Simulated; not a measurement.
The crystal is Germanium (Fd-3m, 2 atoms a cell).

```
Ge
1.0
     0.00000    2.82891    2.82891
     2.82891    0.00000    2.82891
     2.82891    2.82891    0.00000
Ge
2
Direct
  0.00000 0.00000 0.00000
  0.25000 0.25000 0.25000
```

The cell and positions come from the Crystallography Open Database and are kept as given unless a step says otherwise.

Gaps computed with an electronic-structure code without a self-energy: r2SCAN 0.44 eV, r2SCAN+SOC 0.35 eV, HSE06 0.87 eV and HSE06+SOC 0.77 eV.

Question: Estimate the G0W0@r2SCAN gap with 8×8×8 mesh, 406 empty bands, screening to 250 eV, hard PAW files.

About 0.78 eV: on its mesh the run moves the gap from 0.44 eV by +0.34 eV. A band edge moves to another state on the way. Among the scalar-relativistic levels given, HSE06 is nearest (+0.09 eV). Spin-orbit coupling is not in that value; its −0.09 eV at the r2SCAN level would bring it to about 0.69 eV. Bands and cutoff are finite, so the gap is not at the basis limit. The miss can reach some tenths of an eV and take either sign; the mesh is an error of its own. The 8×8×8 mesh is coarse for this cell (its supercell is 32 Å along the shortest edge). The RPA ε∞ on it, from the r2SCAN start, is 48.53; such meshes misread the long-range screening, most where the gap is narrow. The RPA ε∞ on this mesh reaches over 25; with a narrow direct gap a coarse mesh can overstate it, and the correction is then too small. The many-body steps are scalar-relativistic: spin-orbit coupling is not in them.

Wall times in the study that this comes from, which may hold more runs than are used here (Ge, 2 atoms), all on 1 × NVIDIA H100 80GB HBM3 (shared by up to 6 runs) with 3 threads of AMD EPYC 7R13 (Zen 3), shared host:

| run | level | k-mesh | cutoff | empty bands | screening cutoff | frequencies | wall time |
| --- | --- | --- | --- | --- | --- | --- | --- |
| SCF and bands | r2SCAN | 8×8×8 | 500 eV | – | – | – | 13 s |
| G0W0 | r2SCAN | 8×8×8 | 1230 eV | 406 | 250 eV | contour deformation | 4.8 min |
| SCF and bands | HSE06 | 4×4×4 | 420 eV | – | – | – | 17 s |
| SCF and bands | r2SCAN, spin-orbit | 8×8×8 | 500 eV | – | – | – | 6.9 s |
| SCF and bands | HSE06, spin-orbit | 4×4×4 | 420 eV | – | – | – | 26 s |

[Paths, hosts, dates, memory and timing lines, banners, echoed tables and standing remarks are left out of the program output.]

[Logs are printed without paths, hosts, clocks, repeated set-up lines and the standing remarks that a program may print on its own settings, such as how far it seeks lower states.]

[Runs of the session that timed out or met a known fault of the program may be left out.]

[Cells called generated may have been cut or substituted from an entry of the Crystallography Open Database or the Materials Project.]

[Hosts, paths, dates, database ids (printed as entryN), source tags and the programs' standing remarks are cut or masked in the printed files.]
